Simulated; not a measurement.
# Bands by layer and vacuum level of monolayer T-SnSe2, strain -1 %, part 2 of 3

How far below the vacuum do the levels of monolayer T-SnSe2, strain -1 % lie, and where along the normal do they sit? Spin–orbit coupling is left out of the bands unless a step names it.

DFT, PBEsol, plane-wave PAW, scalar-relativistic; PAW set soft_1.

So far, gap on the k-mesh (eV): step 2 (the crystal that the slab is cut from) 0.647.

**4. Bands by layer**

The main run: bands along the zone's path, the projected DOS and the planar potential.

Contents of input.yaml:

```yaml
crystal:
  lattice:
    - [3.7728900001, 0.0, 0.0]
    - [-1.8864450001, 3.2674185858, 0.0]
    - [0.0, 0.0, 18.055728]
  atoms:
    - { symbol: Se, position: [0.3333333333, 0.6666666667, 0.5881305127] }
    - { symbol: Sn, position: [0.0, 0.0, 0.5] }
    - { symbol: Se, position: [0.6666666667, 0.3333333333, 0.4118694873] }
kpoints:
  mp_grid: { grid: [12, 12, 1] }
scf:
  occupations: { method: fermi_dirac, width: 0.02 }
  n_extra_bands: 8
hamiltonian:
  xc: pbesol
  pseudopotentials: { kind: paw, paw: { folder: soft_1 }, xc_functional: pbe }
output:
  forces: true
  write_potential: true
  volumetric_format: []
  dos:
    projected: true
    de: 0.05
    e_range: [-30, 12]
    method: { smearing: { sigma: 0.12, scheme: gaussian } }
  eigenstates:
    kpoints:
      - [0.33333333, 0.33333333, 0.0]
      - [0.31666667, 0.31666667, 0.0]
      - [0.3, 0.3, 0.0]
      - [0.28333333, 0.28333333, 0.0]
      - [0.26666667, 0.26666667, 0.0]
      - [0.25, 0.25, 0.0]
      # [... 40 more points ...]
      - [0.36666667, 0.26666667, 0.0]
      - [0.35, 0.3, 0.0]
    e_range: [-8.0, 6.0]
    unfold:
      supercell_matrix: [[1, 0, 0], [0, 1, 0], [0, 0, 1]]
      layers:
        axis: 3
        edges: [0.190333, 0.433902, 0.46677, 0.53323, 0.566098, 0.809667]
```

Command:

```
> dft run input.yaml --threads 4 --pin off --max-ram 11264MiB --backend cpu --events-out ev --progress --plain --runs-dir out
```

Numbers of over 12 decimals in the logs are rounded to 6 here.

What it wrote:

```text
[...]
Crystal: 3 atoms, lattice volume = 222.584 Å³
Basis set: ecut = 420 eV, 4393 PW (Γ), exchange–correlation on 54×54×250 points (8 copies of the dense FFT grid, shifted against one another)
Bands: 31, of which v1, the nominal top of the filled ones, is band 23 counted from 1 (22 counted from 0)
Symmetry: 12 space group operations
[...]
k-points: 19 of 144
[...]
SCF iter   8: F=-16799.246065 eV  HF=-16799.246065 eV  |F-HF|=3.71e-9  |Δ(HF+E_count)|=   1.24e-7  Δρ=1.17e-6  dr2=2.30e-9  ethr=2.17e-10  ⟨swp⟩=17.1  Hψ=4401  notcnv=0
SCF 1 converged in 8 iterations: F = -16799.246065 eV  dr2 = 2.30e-9
[...]
SCF converged after 8 iterations
Free energy (F): -16799.246065 eV
[...]
Internal energy: -16799.246065 eV  (E = F + TS)
E sigma→0 (E₀):  -16799.246065 eV
Fermi energy:    -0.811386 eV
[...]
--- Forces (eV/Å), atoms counted from 1 ---
  atom   1  Se     0.00000000     0.00000000     0.05258065
  atom   2  Sn     0.00000000     0.00000000     0.00000000
  atom   3  Se    -0.00000000    -0.00000000    -0.05258065
  max |Σ_I F_I| component: 0.00e0 eV/Å
--- Band table (eV; the first three rows and the last of 19) ---
  k-point 0: bands = [... 19 lower, -1.6608, -1.6608, -1.2501, -1.2501, 0.5072, 1.9013, 3.4642, 3.4642, ... 4 higher]
  k-point 1: bands = [... 19 lower, -2.3302, -1.9066, -1.6554, -1.1878, 0.9119, 2.3737, 3.2798, 3.6375, ... 4 higher]
  k-point 2: bands = [... 19 lower, -2.5513, -2.3577, -2.2788, -1.1990, 1.1536, 2.6742, 3.8019, 4.0371, ... 4 higher]
  k-point 18: bands = [... 19 lower, -5.0516, -4.6816, -2.1786, -2.1786, 0.6067, 3.9829, 3.9829, 5.4730, ... 4 higher]
```

It took 12 s on 4 threads of Intel Xeon at 2.50GHz (Skylake/Cascade Lake), shared host; peak memory 0.62 GiB.

Numbers from this step:

| Quantity | Value |
| --- | --- |
| free energy | -16799.2461 eV |
| Fermi energy | -0.8114 eV |
| gap on the k-mesh | 0.7297 eV |
| share of occupied states in no projected shell | 0.0048 of the occupied states in the window |
| ionisation potential, upper face | 5.924 eV |
| upper vacuum level less the lowest empty level (Kohn–Sham affinity) | 5.194 eV |
| ionisation potential, lower face | 5.924 eV |

A(k,E), total over k along the path and E. Zero: valence-band maximum.

Ten even steps from '0' (0.05 eV⁻¹) to '9' (3.35 eV⁻¹), each cell a mean:
```
543223542344444552123333345555
001222246545554311222211221000
000000001331113332222222100000
000000000013332100000000000000
000000112211111110000000000000
112233221232123223100000000111
221100000002320001221000013222
000000000000000000012322320000
000000000012221111000112100000
000111123568985333333333210000
443333565457577633334444565444
333334444684346785311111112333
000123214410001324543222100000
001321144000000031234556653100
133223530000000002100111134431
754444100000000000220000001357
333320000000000000013211112333
000000000000000000000122221000
000000000001110000000000000000
000000223222222233200000000000
000123100000000000122100000000
223210000000000000001233332222
```
Columns: k along the path (Å⁻¹) from 0 to 2.63; rows upwards: E (eV) from -7.32 to 5.22.

A(k,E), top over k along the path and E. Zero: valence-band maximum.

Values in eV⁻¹, 12 rows by 16 columns, each cell a mean:
```
0.28 0.25 0.27 0.38 0.38 0.32 0.32 0.32 0.32 0.18 0.22 0.27 0.27 0.33 0.33 0.29
0.03 0.04 0.04 0.05 0.12 0.23 0.15 0.20 0.20 0.17 0.15 0.18 0.19 0.08 0.03 0.03
0.06 0.07 0.13 0.19 0.21 0.17 0.14 0.14 0.20 0.09 0.03 0.03 0.03 0.03 0.04 0.05
0.25 0.23 0.16 0.08 0.06 0.11 0.20 0.16 0.08 0.17 0.20 0.09 0.06 0.16 0.25 0.25
0.04 0.04 0.04 0.05 0.07 0.16 0.27 0.23 0.18 0.14 0.13 0.23 0.25 0.14 0.05 0.04
0.34 0.30 0.31 0.44 0.57 0.67 0.85 0.78 0.47 0.39 0.46 0.49 0.50 0.48 0.37 0.34
0.25 0.30 0.40 0.40 0.42 0.52 0.29 0.37 0.58 0.50 0.28 0.18 0.16 0.15 0.23 0.24
0.11 0.25 0.24 0.30 0.29 0.05 0.03 0.04 0.14 0.23 0.30 0.37 0.39 0.40 0.27 0.11
0.55 0.38 0.34 0.18 0.03 0.02 0.02 0.02 0.03 0.13 0.19 0.09 0.06 0.09 0.29 0.55
0.08 0.09 0.05 0.03 0.02 0.03 0.03 0.03 0.02 0.03 0.06 0.18 0.21 0.21 0.16 0.08
0.02 0.02 0.04 0.12 0.18 0.19 0.20 0.19 0.18 0.15 0.06 0.03 0.03 0.03 0.02 0.02
0.08 0.11 0.13 0.07 0.03 0.02 0.02 0.02 0.02 0.04 0.11 0.13 0.12 0.11 0.10 0.08
```
Columns: k along the path (Å⁻¹) from 0 to 2.63; rows upwards: E (eV) from -7.32 to 5.22.

A(k,E), middle over k along the path and E. Zero: valence-band maximum.

Ten even steps from '0' (0.01 eV⁻¹) to '9' (0.66 eV⁻¹), each cell a mean:
```
876446763576767873223444348988
112344468779998422222111221111
000000001341113443211222100000
000000000013332100000000000000
000000122210111110000000000000
112233321222122233100000000111
221100000001210001331000013222
000000000000000000013332320000
000000000001110000000112100000
000000001224542111111111000000
322111222234344422222222232223
221111222452224454211111001112
000012113410000222443222100000
001211254000000031124566753100
122235630000000003100111135321
765544100000000000320000001467
443320000000000000023211112344
000000000000000000000122221000
000000001111111110000000000000
000001355544444555410000000000
001245310000000001254210000000
556520000000000000002455555555
```
Columns: k along the path (Å⁻¹) from 0 to 2.63; rows upwards: E (eV) from -7.32 to 5.22.

Peaks of A(k,E) at the labelled points: for each region the eleven nearest the zero at most, each over 6 % of that point's highest, and the highest may be left out; weight and spread sum the levels within three half widths or 0.3 eV, so near peaks share levels. Peaks of the spectral function, the first 40 of 56 rows:

| point | weight on | E (eV) | A (1/eV) | weight near the peak | rms spread of levels (eV) |
| --- | --- | --- | --- | --- | --- |
| K | total | -7.3 | 1.608 | 1 | 0 |
| K | total | -3.86 | 3.568 | 3 | 0.174 |
| K | total | -0.98 | 3.217 | 2 | 0 |
| K | total | 1.8 | 1.626 | 1 | 0 |
| K | total | 5.18 | 3.192 | 2 | 0 |
| K | top | -3.84 | 0.914 | 0.816 | 0.181 |
| K | top | -3.52 | 0.71 | 0.816 | 0.181 |
| K | top | -0.98 | 1.075 | 0.67 | 0 |
| K | top | 1.8 | 0.565 | 0.349 | 0 |
| K | top | 5.18 | 0.82 | 0.513 | 0 |
| K | middle | -7.3 | 0.631 | 0.395 | 0 |
| K | middle | -3.86 | 0.866 | 0.589 | 0.113 |
| K | middle | -0.98 | 0.397 | 0.245 | 0 |
| K | middle | 1.8 | 0.32 | 0.196 | 0 |
| K | middle | 5.18 | 1.027 | 0.645 | 0 |
| Γ | total | -5.8 | 1.607 | 1 | 0 |
| Γ | total | -1.32 | 1.856 | 1 | 0 |
| Γ | total | -0.46 | 3.921 | 4 | 0.205 |
| Γ | total | -0.08 | 3.89 | 4 | 0.205 |
| Γ | total | 1.7 | 1.722 | 1 | 0 |
| Γ | total | 3.1 | 1.72 | 1 | 0 |
| Γ | total | 4.66 | 3.361 | 2 | 0 |
| Γ | top | -5.8 | 0.423 | 0.263 | 0 |
| Γ | top | -1.32 | 0.579 | 0.312 | 0 |
| Γ | top | -0.46 | 1.218 | 1.294 | 0.205 |
| Γ | top | -0.08 | 1.299 | 1.294 | 0.205 |
| Γ | top | 1.7 | 0.402 | 0.23 | 0 |
| Γ | top | 3.1 | 0.373 | 0.215 | 0 |
| Γ | top | 4.66 | 0.569 | 0.326 | 0 |
| Γ | middle | -5.8 | 0.531 | 0.332 | 0 |
| Γ | middle | -1.32 | 0.212 | 0.113 | 0 |
| Γ | middle | -0.46 | 0.475 | 0.427 | 0.201 |
| Γ | middle | -0.08 | 0.368 | 0.427 | 0.201 |
| Γ | middle | 1.7 | 0.325 | 0.192 | 0 |
| Γ | middle | 3.1 | 0.315 | 0.179 | 0 |
| Γ | middle | 4.66 | 1.311 | 0.816 | 0 |
| M | total | -7.18 | 1.612 | 1 | 0 |
| M | total | -4.66 | 1.638 | 1 | 0 |
| M | total | -2.4 | 2.659 | 2 | 0.096 |
| M | total | -0.84 | 1.925 | 2 | 0.238 |

The DOS has structure finer than the step of the table below, so its rows give means over 1 eV, whole bins alone (the curve runs from -23.0 to 6.95 eV). Peaks (eV: height): total -21.1: 35.7, -11.7: 5.09, -0.8: 5.19, 5.3: 5.82; Se 4p -2.5: 2.76, -1.2: 3.57, -0.8: 4.95, 5.3: 1.64; Se 4s -11.7: 4.54; Sn 5p -2.6: 0.930, 4.5: 1.60, 5.3: 2.61, 5.7: 1.80; Sn 5s -7.1: 1.31, -5.9: 0.500, 1.9: 0.786, 2.4: 0.535.

The DOS by E, zero at the valence-band maximum; means over each step; values in states/eV/cell:

| E (eV) | total | Se 4p | Se 4s | Sn 5p | Sn 5s | Sn 4d |
| --- | --- | --- | --- | --- | --- | --- |
| -22 | 0.00208 | 9.3e-6 | 1.4e-5 | 0 | 0 | 0.00206 |
| -21 | 10.00 | 0.0231 | 0.0164 | 0.00254 | 2.8e-4 | 9.95 |
| -20 | 0 | 0 | 0 | 0 | 0 | 0 |
| -19 | 0 | 0 | 0 | 0 | 0 | 0 |
| -18 | 0 | 0 | 0 | 0 | 0 | 0 |
| -17 | 0 | 0 | 0 | 0 | 0 | 0 |
| -16 | 0 | 0 | 0 | 0 | 0 | 0 |
| -15 | 0 | 0 | 0 | 0 | 0 | 0 |
| -14 | 0.214 | 0.00926 | 0.138 | 0.0116 | 0.0548 | 5.1e-5 |
| -13 | 0.893 | 0.0361 | 0.594 | 0.135 | 0.126 | 7.3e-4 |
| -12 | 2.84 | 0.0237 | 2.37 | 0.373 | 0.0519 | 0.0167 |
| -11 | 0.0506 | 2.5e-4 | 0.0457 | 0.00335 | 8.1e-4 | 4.8e-4 |
| -10 | 0 | 0 | 0 | 0 | 0 | 0 |
| -9 | 0 | 0 | 0 | 0 | 0 | 0 |
| -8 | 0.00214 | 7.5e-4 | 4.5e-5 | 0 | 0.00133 | 0 |
| -7 | 1.20 | 0.421 | 0.107 | 1.0e-3 | 0.662 | 0.00105 |
| -6 | 0.799 | 0.282 | 0.193 | 3.7e-4 | 0.319 | 4.7e-4 |
| -5 | 0.218 | 0.127 | 0.00927 | 0.0790 | 8.0e-5 | 5.5e-5 |
| -4 | 1.43 | 0.882 | 0.0580 | 0.465 | 0.00371 | 0.00173 |
| -3 | 1.97 | 1.35 | 0.0707 | 0.508 | 0.0208 | 0.00207 |
| -2 | 1.66 | 1.24 | 0.0360 | 0.354 | 0.0157 | 0.00180 |
| -1 | 3.53 | 3.31 | 0.0236 | 0.136 | 0.0190 | 0.0116 |
| 0 | 1.18 | 1.14 | 0.00371 | 0.0224 | 0.00165 | 0.00457 |
| 1 | 0.565 | 0.326 | 0.00428 | 0.0160 | 0.192 | 3.9e-4 |
| 2 | 1.40 | 0.841 | 0.0113 | 0.0413 | 0.470 | 5.2e-4 |
| 3 | 0.0690 | 0.0211 | 0.00784 | 0.0254 | 0.0107 | 0 |
| 4 | 1.19 | 0.258 | 0.117 | 0.684 | 0.00702 | 9.0e-5 |
| 5 | 3.19 | 0.860 | 0.106 | 1.54 | 0.00386 | 1.7e-4 |
| 6 | 3.38 | 0.534 | 0.0372 | 0.913 | 0.00410 | 1.0e-4 |

Simulated valence spectra by photon energy, shown to 13 eV, since a deeper line would dwarf them at some energies; the 100 % can be that line's tail at the edge; this run's widths, added to any smearing of the DOS itself: Gaussian 0.35 eV, Lorentzian 0.05 eV plus 0.05 an eV of depth. Intensity against binding energy, zero at the valence-band maximum; values in % of the maximum within 13 eV:

| binding energy (eV) | 21.2 eV | 100 eV | 150 eV | 1486.7 eV | 5950 eV |
| --- | --- | --- | --- | --- | --- |
| -1.0 | 0.835 | 1.06 | 0.849 | 1.42 | 0.701 |
| -0.5 | 2.00 | 1.60 | 1.78 | 2.62 | 1.27 |
| 0.0 | 25.4 | 11.4 | 19.9 | 25.6 | 11.8 |
| 0.5 | 86.5 | 37.3 | 67.7 | 86.1 | 40.2 |
| 1.0 | 93.5 | 41.0 | 74.1 | 94.1 | 44.9 |
| 1.5 | 42.8 | 20.0 | 34.9 | 44.9 | 23.0 |
| 2.0 | 34.6 | 16.9 | 28.9 | 38.0 | 20.9 |
| 2.5 | 53.3 | 27.2 | 46.1 | 59.9 | 34.2 |
| 3.0 | 34.4 | 18.6 | 30.4 | 40.0 | 23.6 |
| 3.5 | 25.4 | 14.7 | 23.1 | 30.6 | 18.5 |
| 4.0 | 26.1 | 14.8 | 23.4 | 31.6 | 19.1 |
| 4.5 | 18.9 | 11.6 | 17.6 | 23.7 | 14.8 |
| 5.0 | 4.52 | 5.10 | 5.88 | 7.64 | 5.47 |
| 5.5 | 3.91 | 9.48 | 10.3 | 11.0 | 10.4 |
| 6.0 | 8.39 | 23.8 | 27.0 | 26.8 | 27.8 |
| 6.5 | 8.28 | 23.5 | 26.7 | 26.9 | 28.5 |
| 7.0 | 10.6 | 26.8 | 31.0 | 32.1 | 34.1 |
| 7.5 | 4.74 | 12.8 | 13.9 | 15.0 | 15.4 |
| 8.0 | 1.19 | 5.14 | 4.28 | 5.33 | 4.76 |
| 8.5 | 0.581 | 4.25 | 2.97 | 4.03 | 3.30 |
| 9.0 | 0.372 | 4.48 | 2.97 | 4.04 | 3.28 |
| 9.5 | 0.268 | 5.31 | 3.63 | 4.67 | 3.94 |
| 10.0 | 0.206 | 7.05 | 5.22 | 6.10 | 5.54 |
| 10.5 | 0.166 | 11.0 | 9.05 | 9.44 | 9.38 |
| 11.0 | - | 23.4 | 21.5 | 20.0 | 21.8 |
| 11.5 | - | 70.4 | 69.5 | 60.1 | 69.4 |
| 12.0 | - | 97.2 | 97.3 | 83.9 | 97.5 |
| 12.5 | - | 65.4 | 64.7 | 57.3 | 65.7 |

Maxima picked by a test of local sharpness, so broad peaks and shoulders can be missing; peaks within 0.45 eV of a curve's cut are left out. Valence peaks, by row:

| photon energy (eV) | binding energy (eV) | height (% of the maximum within 13 eV) | main shell | its share (%) |
| --- | --- | --- | --- | --- |
| 21.2 | 7.024 | 10.69 | Se 4p | 99.59 |
| 21.2 | 4.124 | 26.47 | Se 4p | 85.79 |
| 21.2 | 2.524 | 54.02 | Se 4p | 90.89 |
| 21.2 | 0.8236 | 100 | Se 4p | 99.02 |
| 100 | 21.12 | 794.8 | Sn 4d | 99.89 |
| 100 | 11.87 | 100 | Se 4s | 92.93 |
| 100 | 6.974 | 26.96 | Sn 5s | 54.86 |
| 100 | 6.074 | 24.3 | Se 4s | 45.54 |
| 100 | 4.124 | 15.01 | Se 4p | 58.85 |
| 100 | 2.574 | 27.7 | Se 4p | 68.72 |
| 100 | 0.8236 | 43.45 | Se 4p | 88.67 |
| 150 | 21.12 | 24.72 | Sn 4d | 95.73 |
| 150 | 11.87 | 100 | Se 4s | 96.83 |
| 150 | 6.974 | 31.2 | Sn 5s | 51.8 |
| 150 | 6.074 | 27.56 | Se 4s | 41.84 |
| 150 | 4.124 | 23.73 | Se 4p | 73.57 |
| 150 | 2.574 | 46.83 | Se 4p | 80.3 |
| 150 | 0.8236 | 78.71 | Se 4p | 96.7 |
| 1487 | 21.12 | 632 | Sn 4d | 99.84 |
| 1487 | 11.87 | 85.95 | Se 4s | 89.33 |
| 1487 | 7.024 | 32.27 | Sn 5s | 48.38 |
| 1487 | 6.074 | 27.36 | Se 4s | 33.43 |
| 1487 | 4.124 | 32.01 | Se 4p | 67.74 |
| 1487 | 2.574 | 60.82 | Se 4p | 76.8 |
| 1487 | 0.8236 | 100 | Se 4p | 94.56 |
| 5950 | 21.12 | 145.4 | Sn 4d | 99.35 |
| 5950 | 11.87 | 100 | Se 4s | 94.05 |
| 5950 | 7.024 | 34.3 | Sn 5s | 66.87 |
| 5950 | 6.124 | 28.57 | Sn 5s | 47.66 |
| 5950 | 4.124 | 19.48 | Se 4p | 50.75 |
| 5950 | 2.574 | 34.91 | Se 4p | 61.01 |
| 5950 | 0.8236 | 47.14 | Se 4p | 91.47 |

From the valence-band maximum. Planar mean, electrostatic potential against z:

z (Å), planar mean, electrostatic potential (eV) and a bar from the least value:
```
      0.0       5.92 ##############################
      0.5       5.92 ##############################
      1.0       5.92 ##############################
      1.5       5.92 ##############################
      2.0       5.92 ##############################
      2.5       5.92 ##############################
      3.0       5.92 ##############################
      3.5       5.92 ##############################
      4.0       5.92 ##############################
      4.5       5.92 ##############################
      5.0       5.89 ##############################
      5.5       5.80 ##############################
      6.0       5.33 ############################
      6.5       3.25 #######################
      7.0      -0.58 #############
      7.5      -1.13 ############
      8.0      -3.43 ######
      8.5      -5.52 
      9.0      -4.69 ##
      9.5      -5.55 
     10.0      -3.68 #####
     10.5      -1.34 ###########
     11.0      -0.72 #############
     11.5       2.71 ######################
     12.0       5.24 ############################
     12.5       5.77 ##############################
     13.0       5.89 ##############################
     13.5       5.92 ##############################
     14.0       5.92 ##############################
     14.5       5.92 ##############################
     15.0       5.92 ##############################
     15.5       5.92 ##############################
     16.0       5.92 ##############################
     16.5       5.92 ##############################
     17.0       5.92 ##############################
     17.5       5.92 ##############################
```

(Continued in part 3 of 3.)

[Logs are printed without paths, hosts, clocks, repeated set-up lines and the standing remarks that a program may print on its own settings, such as how far it seeks lower states.]

[Hosts, paths, dates, database ids (printed as entryN), source tags and the programs' standing remarks are cut or masked in the printed files.]

[Maps of the electrostatic potential energy from the program leave out the sawtooth potential of an applied field or a dipole correction, so their vacuum need not be flat; work functions include it.]
